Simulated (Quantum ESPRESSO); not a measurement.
**Magnetic state of HoIr from several starts**

Wanted: the moments of HoIr and the energy of each order that was tried.

Method: PBE with U = 6 eV on Ho f (atomic projectors); plane waves with SSSP 1.3 efficiency PBE potentials, no spin-orbit coupling, in Quantum ESPRESSO 7.5.

Most raw output is cut from this account.

### Step 1. Starting point

The structure is cubic, space group Pm-3m (No. 221). Conventional cell: a = 3.383 Å, b = 3.383 Å, c = 3.383 Å, α = 90.00°, β = 90.00°, γ = 90.00°. Ho has 8 Ir at 2.93 Å nearest. Ir has 8 Ho at 2.93 Å nearest. Farther neighbours are not listed.

The cell comes from the Crystallography Open Database.

### Step 2. Run 1 (ferro +)

The signs are those of the starting moments on the seeded atoms, the atoms that are given a moment.

pw.in reads:

```
&CONTROL
  calculation = 'scf'
  prefix = 'pwscf'
  outdir = './tmp'
  pseudo_dir = './pseudo'
  disk_io = 'nowf'
  tprnfor = .true.
  tstress = .true.
/
&SYSTEM
  ibrav = 0
  celldm(1) = 8
  nat = 2
  ntyp = 2
  ecutwfc = 50
  ecutrho = 400
  nbnd = 27
  occupations = 'smearing'
  smearing = 'fd'
  degauss = 0.00999582
  nspin = 2
  starting_magnetization(1) = 0.1905
  starting_magnetization(2) = 0
/
&ELECTRONS
  conv_thr = 4d-09
  electron_maxstep = 150
  mixing_beta = 0.3
/
ATOMIC_SPECIES
Ho    164.9303 Ho.paw.z_21.atompaw.wentzcovitch.v1.2.upf
Ir    192.2170 Ir_pbe_v1.2.uspp.F.UPF
CELL_PARAMETERS alat
   0.7991179349511    0.0000000000000    0.0000000000000
   0.0000000000000    0.7991179349511    0.0000000000000
   0.0000000000000    0.0000000000000    0.7991179349511
ATOMIC_POSITIONS crystal
Ho      0.0000000000    0.0000000000    0.0000000000
Ir      0.5000000000    0.5000000000    0.5000000000
K_POINTS automatic
8 8 8 0 0 0
HUBBARD {atomic}
U Ho-4f 6.0000
```

Launch:

```
> OMP_NUM_THREADS=1 mpirun -n 2 pw.x -nk 2 -in pw.in > pw.out
```

Elapsed: 2 min, on 2 MPI ranks of Intel Xeon Platinum 8488C (Sapphire Rapids), shared host; peak memory 0.53 GiB; 4 min of CPU time.

Spin moment in the atom's sphere by atom:

```
atom  spin moment in the atom's sphere (μB)
 Ho1                                   4.02
 Ir2                                  -0.07
```

This step gave:

```yaml
smearing_term_ts: 0.07967 eV
pressure: 6.024 GPa
magnetization: 4.004 μB
absolute_magnetization: 4.153 μB
final_state: ferromagnetic
```

Spin density in the ac plane at fractional y = 0.000, with atoms of Ho within 0.2 Å of it.

Values in e/Å³, 14 rows by 14 columns, each cell a mean:
```
5.9 4.0 1.4 0.1 0.0 0.0 0.0 0.0 0.0 0.0 0.0 0.8 3.1 5.5
3.3 2.4 1.0 0.1 0.0 0.0 0.0 0.0 0.0 0.0 0.1 0.6 2.0 3.1
0.8 0.7 0.3 0.1 0.0 0.0 0.0 0.0 0.0 0.0 0.0 0.2 0.6 0.8
0.0 0.1 0.0 0.0 0.0 0.0 0.0 0.0 0.0 0.0 0.0 0.0 0.1 0.0
0.0 0.0 0.0 0.0 0.0 0.0 0.0 0.0 0.0 0.0 0.0 0.0 0.0 0.0
0.0 0.0 0.0 0.0 0.0 0.0 0.0 0.0 0.0 0.0 0.0 0.0 0.0 0.0
0.0 0.0 0.0 0.0 0.0 0.0 0.0 0.0 0.0 0.0 0.0 0.0 0.0 0.0
0.0 0.0 0.0 0.0 0.0 0.0 0.0 0.0 0.0 0.0 0.0 0.0 0.0 0.0
0.0 0.0 0.0 0.0 0.0 0.0 0.0 0.0 0.0 0.0 0.0 0.0 0.0 0.0
0.0 0.0 0.0 0.0 0.0 0.0 0.0 0.0 0.0 0.0 0.0 0.0 0.0 0.0
0.1 0.1 0.1 0.0 0.0 0.0 0.0 0.0 0.0 0.0 0.0 0.1 0.1 0.1
1.4 1.2 0.5 0.1 0.0 0.0 0.0 0.0 0.0 0.0 0.0 0.3 1.0 1.4
4.2 3.0 1.2 0.1 0.0 0.0 0.0 0.0 0.0 0.0 0.1 0.7 2.4 4.0
6.3 4.2 1.4 0.1 0.0 0.0 0.0 0.0 0.0 0.0 0.0 0.8 3.3 5.9
```
Columns run along a (3.4 Å), rows up along c (3.4 Å). Atoms in or near the plane, at fractional coordinates: Ho at (0.00, 0.00).

Valence density in the ac plane at fractional y = 0.000, with atoms of Ho within 0.2 Å of it. It is the smooth field of the valence electrons, not physical close to the nuclei.

Ten even steps from '0' (0 e/Å³) to '9' (19 e/Å³), each cell a mean:
```
96310000000258
64100000000135
21000000000012
00000000000000
00000000000000
00000000000000
00000000000000
00000000000000
00000000000000
00000000000000
10000000000001
32100000000013
75200000000146
97310000000269
```
Columns run along a (3.4 Å), rows up along c (3.4 Å). Atoms in or near the plane, at fractional coordinates: Ho at (0.00, 0.00).

### Step 3. Start 2: antiferro q=(1/2,1/2,1/2) +−

The cell is doubled to 4 atoms to hold this order. The wavevector q is in fractions of the reciprocal vectors of the crystal's primitive cell, as the cells of these inputs are built from it; moments change sign between cells as cos(2π q·R).

pw.in reads:

```
&CONTROL
  calculation = 'scf'
  prefix = 'pwscf'
  outdir = './tmp'
  pseudo_dir = './pseudo'
  disk_io = 'nowf'
  tprnfor = .true.
  tstress = .true.
/
&SYSTEM
  ibrav = 0
  celldm(1) = 8
  nat = 4
  ntyp = 3
  ecutwfc = 50
  ecutrho = 400
  nbnd = 46
  occupations = 'smearing'
  smearing = 'fd'
  degauss = 0.00999582
  nspin = 2
  starting_magnetization(1) = 0.1905
  starting_magnetization(2) = -0.1905
  starting_magnetization(3) = 0
/
&ELECTRONS
  conv_thr = 8d-09
  electron_maxstep = 150
  mixing_beta = 0.3
/
ATOMIC_SPECIES
Ho1   164.9303 Ho.paw.z_21.atompaw.wentzcovitch.v1.2.upf
Ho2   164.9303 Ho.paw.z_21.atompaw.wentzcovitch.v1.2.upf
Ir    192.2170 Ir_pbe_v1.2.uspp.F.UPF
CELL_PARAMETERS alat
   1.5982358699022    0.0000000000000    0.0000000000000
   0.7991179349511    0.7991179349511    0.0000000000000
   0.7991179349511    0.0000000000000    0.7991179349511
ATOMIC_POSITIONS crystal
Ho1     0.0000000000    0.0000000000    0.0000000000
Ho2     0.5000000000    0.0000000000    0.0000000000
Ir      0.7500000000    0.5000000000    0.5000000000
Ir      0.2500000000    0.5000000000    0.5000000000
K_POINTS automatic
4 8 8 0 0 0
HUBBARD {atomic}
U Ho1-4f 6.0000
U Ho2-4f 6.0000
```

Elapsed: 6.9 min, on 2 MPI ranks; peak memory 0.98 GiB; 14 min of CPU time.

Spin moment in the atom's sphere by atom:

```
atom  spin moment in the atom's sphere (μB)
 Ho1                                   4.03
 Ho2                                  -3.89
 Ir3                                  -0.06
 Ir4                                  -0.06
```

Numbers from this step:

```
smearing term TS       : 0.6329 eV
pressure               : 6.141 GPa
magnetization          : 0.06 μB
absolute magnetization : 8.124 μB
final state            : antiferromagnetic
```

Spin density in the ac plane at fractional y = 0.000, with atoms of Ho within 0.2 Å of it.

Ten even steps from '_' (-6.1 e/Å³) to '@' (5.8 e/Å³), each cell a mean:
```
@@%%++++++++++==--..__--==++++++++++##
**##**++++++++++====::--==++++++++++++
++++++++++++++++++++======++++++++++++
++++++++++++++++++++++++++++++++++++++
++++++++++++++++++++++++++++++++++++++
++++++++++++++++++++++++++++++++++++++
++++++++++++++++++++++++++++++++++++++
++++++++++++++++++++++++++++++++++++++
++++++++++++++++++++++++++++++++++++++
++++++++++++====++++++++++++++++++++++
++++++++++++==----==++++++++++++++**++
**++++++++++==--..::==++++++++++++##%%
@@**++++++++++==..__::==++++++++++##@@
```
Columns run along a (6.8 Å), rows up along c (4.8 Å). Atoms in or near the plane, at fractional coordinates: Ho at (0.00, 0.00), Ho at (0.50, 0.00).

Valence density in the ac plane at fractional y = 0.000, with atoms of Ho within 0.2 Å of it. It is the smooth field of the valence electrons, not physical close to the nuclei.

Values in e/Å³, 7 rows by 16 columns, each cell a mean:
```
14 10  3  0  0  0  1  7 13 10  3  0  0  0  1  7
 1  3  2  1  0  0  0  0  1  3  2  1  0  0  0  0
 0  0  0  0  0  0  0  0  0  0  0  0  0  0  0  0
 0  0  0  0  0  0  0  0  0  0  0  0  0  0  0  0
 0  0  0  0  0  0  0  0  0  0  0  0  0  0  0  0
 1  0  0  0  0  2  4  3  1  0  0  0  0  2  4  4
12  3  0  0  0  1  8 16 12  3  0  0  0  1  8 16
```
Columns run along a (6.8 Å), rows up along c (4.8 Å). Atoms in or near the plane, at fractional coordinates: Ho at (0.00, 0.00), Ho at (0.50, 0.00).

### Step 4. Start 3: antiferro q=(0,0,1/2) +−

This order needs a doubled cell of 4 atoms.

Edit pw.in of step 3 so:

```diff
@@ -35,12 +35,12 @@
 CELL_PARAMETERS alat
-   1.5982358699022    0.0000000000000    0.0000000000000
-   0.7991179349511    0.7991179349511    0.0000000000000
-   0.7991179349511    0.0000000000000    0.7991179349511
+   0.7991179349511    0.0000000000000    0.0000000000000
+   0.0000000000000    0.7991179349511    0.0000000000000
+   0.0000000000000    0.0000000000000    1.5982358699022
 ATOMIC_POSITIONS crystal
 Ho1     0.0000000000    0.0000000000    0.0000000000
-Ho2     0.5000000000    0.0000000000    0.0000000000
-Ir      0.7500000000    0.5000000000    0.5000000000
-Ir      0.2500000000    0.5000000000    0.5000000000
+Ho2     0.0000000000    0.0000000000    0.5000000000
+Ir      0.5000000000    0.5000000000    0.2500000000
+Ir      0.5000000000    0.5000000000    0.7500000000
 K_POINTS automatic
-4 8 8 0 0 0
+8 8 4 0 0 0
 HUBBARD {atomic}
```

Wall time 11 min (2 MPI ranks); peak memory 1.1 GiB.

Spin moment in the atom's sphere by atom:

| atom | spin moment in the atom's sphere (μB) |
| --- | --- |
| Ho1 | 4.02 |
| Ho2 | -3.44 |
| Ir3 | 0.01 |
| Ir4 | 0.01 |

This step gave:

```yaml
smearing_term_ts: 0.2701 eV
pressure: 6.560 GPa
magnetization: 0.619 μB
absolute_magnetization: 7.584 μB
final_state: ferrimagnetic
```

### Step 5. Start 4: antiferro q=(0,1/2,1/2) +−

The cell is doubled to 4 atoms to hold this order.

Edit pw.in of step 4 so:

```diff
@@ -36,11 +36,11 @@
    0.7991179349511    0.0000000000000    0.0000000000000
-   0.0000000000000    0.7991179349511    0.0000000000000
-   0.0000000000000    0.0000000000000    1.5982358699022
+   0.0000000000000    1.5982358699022    0.0000000000000
+   0.0000000000000    0.7991179349511    0.7991179349511
 ATOMIC_POSITIONS crystal
 Ho1     0.0000000000    0.0000000000    0.0000000000
-Ho2     0.0000000000    0.0000000000    0.5000000000
-Ir      0.5000000000    0.5000000000    0.2500000000
-Ir      0.5000000000    0.5000000000    0.7500000000
+Ho2     0.0000000000    0.5000000000    0.0000000000
+Ir      0.5000000000    0.0000000000    0.5000000000
+Ir      0.5000000000    0.5000000000    0.5000000000
 K_POINTS automatic
-8 8 4 0 0 0
+8 4 8 0 0 0
 HUBBARD {atomic}
```

The job ended after 7.6 min (2 MPI ranks; peak memory 1.1 GiB).

This step gave:

```yaml
smearing_term_ts: 0.1586 eV
pressure: 6.328 GPa
magnetization: 0.005 μB
absolute_magnetization: 8.18 μB
final_state: antiferromagnetic
largest_moment: 4.031 μB
```

### Step 6. Run 5, typed as no spin polarisation

pw.in reads:

```
&CONTROL
  calculation = 'scf'
  prefix = 'pwscf'
  outdir = './tmp'
  pseudo_dir = './pseudo'
  disk_io = 'nowf'
  tprnfor = .true.
  tstress = .true.
/
&SYSTEM
  ibrav = 0
  celldm(1) = 8
  nat = 2
  ntyp = 2
  ecutwfc = 50
  ecutrho = 400
  nbnd = 25
  occupations = 'smearing'
  smearing = 'fd'
  degauss = 0.00999582
/
&ELECTRONS
  conv_thr = 4d-09
  electron_maxstep = 150
  mixing_beta = 0.3
/
ATOMIC_SPECIES
Ho    164.9303 Ho.paw.z_21.atompaw.wentzcovitch.v1.2.upf
Ir    192.2170 Ir_pbe_v1.2.uspp.F.UPF
CELL_PARAMETERS alat
   0.7991179349511    0.0000000000000    0.0000000000000
   0.0000000000000    0.7991179349511    0.0000000000000
   0.0000000000000    0.0000000000000    0.7991179349511
ATOMIC_POSITIONS crystal
Ho      0.0000000000    0.0000000000    0.0000000000
Ir      0.5000000000    0.5000000000    0.5000000000
K_POINTS automatic
8 8 8 0 0 0
HUBBARD {atomic}
U Ho-4f 6.0000
```

It took 69 s on 2 MPI ranks; peak memory 0.49 GiB; 2.3 min of CPU time.

Numbers from this step:

- smearing term TS: 0.6960 eV
- pressure: 3.971 GPa
- final state: non-magnetic (no spin polarisation)

### Step 7. Ranking

An order is kept where moments of 0.15 μB or more survive with the typed signs; meshes match where a doubled cell samples the same k points as the first cell.

Ferrimagnetic means that a moment over 0.15 μB on a transition or rare-earth metal, induced ones included, opposes the net moment. Orders:

| start | final state | typed order kept | energy over the lowest (meV a seeded atom) | largest site moment (μB) | net moment (μB a cell of the first run) | mesh matched | CPU time (s) |
| --- | --- | --- | --- | --- | --- | --- | --- |
| ferro + | ferromagnetic | yes | 330.2 | 4.021 | 4.004 | yes | 237.5 |
| antiferro q=(1/2,1/2,1/2) +- | antiferromagnetic | yes | 1851 | 4.028 | 0.03005 | yes | 827.3 |
| antiferro q=(0,0,1/2) +- | ferrimagnetic | yes | 609.3 | 4.022 | 0.3097 | yes | 1349 |
| antiferro q=(0,1/2,1/2) +- | antiferromagnetic | yes | 0 | 4.031 | 0.002251 | yes | 914.6 |
| no spin polarisation | non-magnetic | - | 8191 | 0 | 0 | yes | 137 |

### Step 8. Fillings of the first corrected shells

```
                       start  type  spin                         occupation numbers
                     ferro +    Ho    up  1.002 1.002 1.002 1.002 1.002 1.002 1.002
                     ferro +    Ho  down  0.010 0.010 0.010 0.028 1.000 1.000 1.000
antiferro q=(1/2,1/2,1/2) +-   Ho1    up  1.002 1.002 1.002 1.002 1.002 1.002 1.002
antiferro q=(1/2,1/2,1/2) +-   Ho1  down  0.006 0.006 0.006 0.012 1.001 1.001 1.001
antiferro q=(1/2,1/2,1/2) +-   Ho2    up  0.335 0.335 0.335 0.392 0.392 0.392 0.998
antiferro q=(1/2,1/2,1/2) +-   Ho2  down  1.001 1.002 1.002 1.002 1.002 1.002 1.002
    antiferro q=(0,0,1/2) +-   Ho1    up  1.002 1.002 1.002 1.002 1.002 1.002 1.002
    antiferro q=(0,0,1/2) +-   Ho1  down  0.010 0.010 0.010 0.028 1.000 1.000 1.000
    antiferro q=(0,0,1/2) +-   Ho2    up  0.005 0.005 0.005 0.855 0.859 0.859 0.988
    antiferro q=(0,0,1/2) +-   Ho2  down  0.997 0.998 0.998 0.998 1.001 1.001 1.001
  antiferro q=(0,1/2,1/2) +-   Ho1    up  1.002 1.002 1.002 1.002 1.002 1.002 1.002
  antiferro q=(0,1/2,1/2) +-   Ho1  down  0.010 0.010 0.010 0.028 1.000 1.000 1.000
  antiferro q=(0,1/2,1/2) +-   Ho2    up  0.006 0.009 0.010 0.010 1.000 1.001 1.001
  antiferro q=(0,1/2,1/2) +-   Ho2  down  1.002 1.002 1.002 1.002 1.002 1.002 1.002
```

### Step 9. Outcome

| Item | Value |
| --- | --- |
| moments, largest by run | 4.02, 4.03, 4.02, 4.03, 0 μB |
| spread of the energies of the runs with moments | 1851 meV a seeded atom |

**Reading.** Under a U these runs seem to end in unlike orbital states: the fillings of their corrected shells differ, or their energies lie too far apart for exchange alone. The differences are then no exchange energies, and the ranking says little of the magnetic order. Seeding all runs from one set of occupation matrices is the usual remedy. Open 4f shells have many stationary orbital fillings, so the state need not be the lowest, and spin-only moments miss the orbital part. Energies are free energies at an electronic temperature of 1580 K, which lowers moments and differences where the moments are itinerant.

[Logs and program files are shortened in this print: banners, set-up blocks, solver, clock and traceback lines can be left out without a mark of their own.]

[Logs are printed without paths, hosts, clocks, repeated set-up lines and the standing remarks that a program may print on its own settings, such as how far it seeks lower states.]

[Hosts, paths, dates, database ids (printed as entryN), source tags and the programs' standing remarks are cut or masked in the printed files.]

[Where a cell is said to come from a database of computed structures, the database is the Materials Project.]
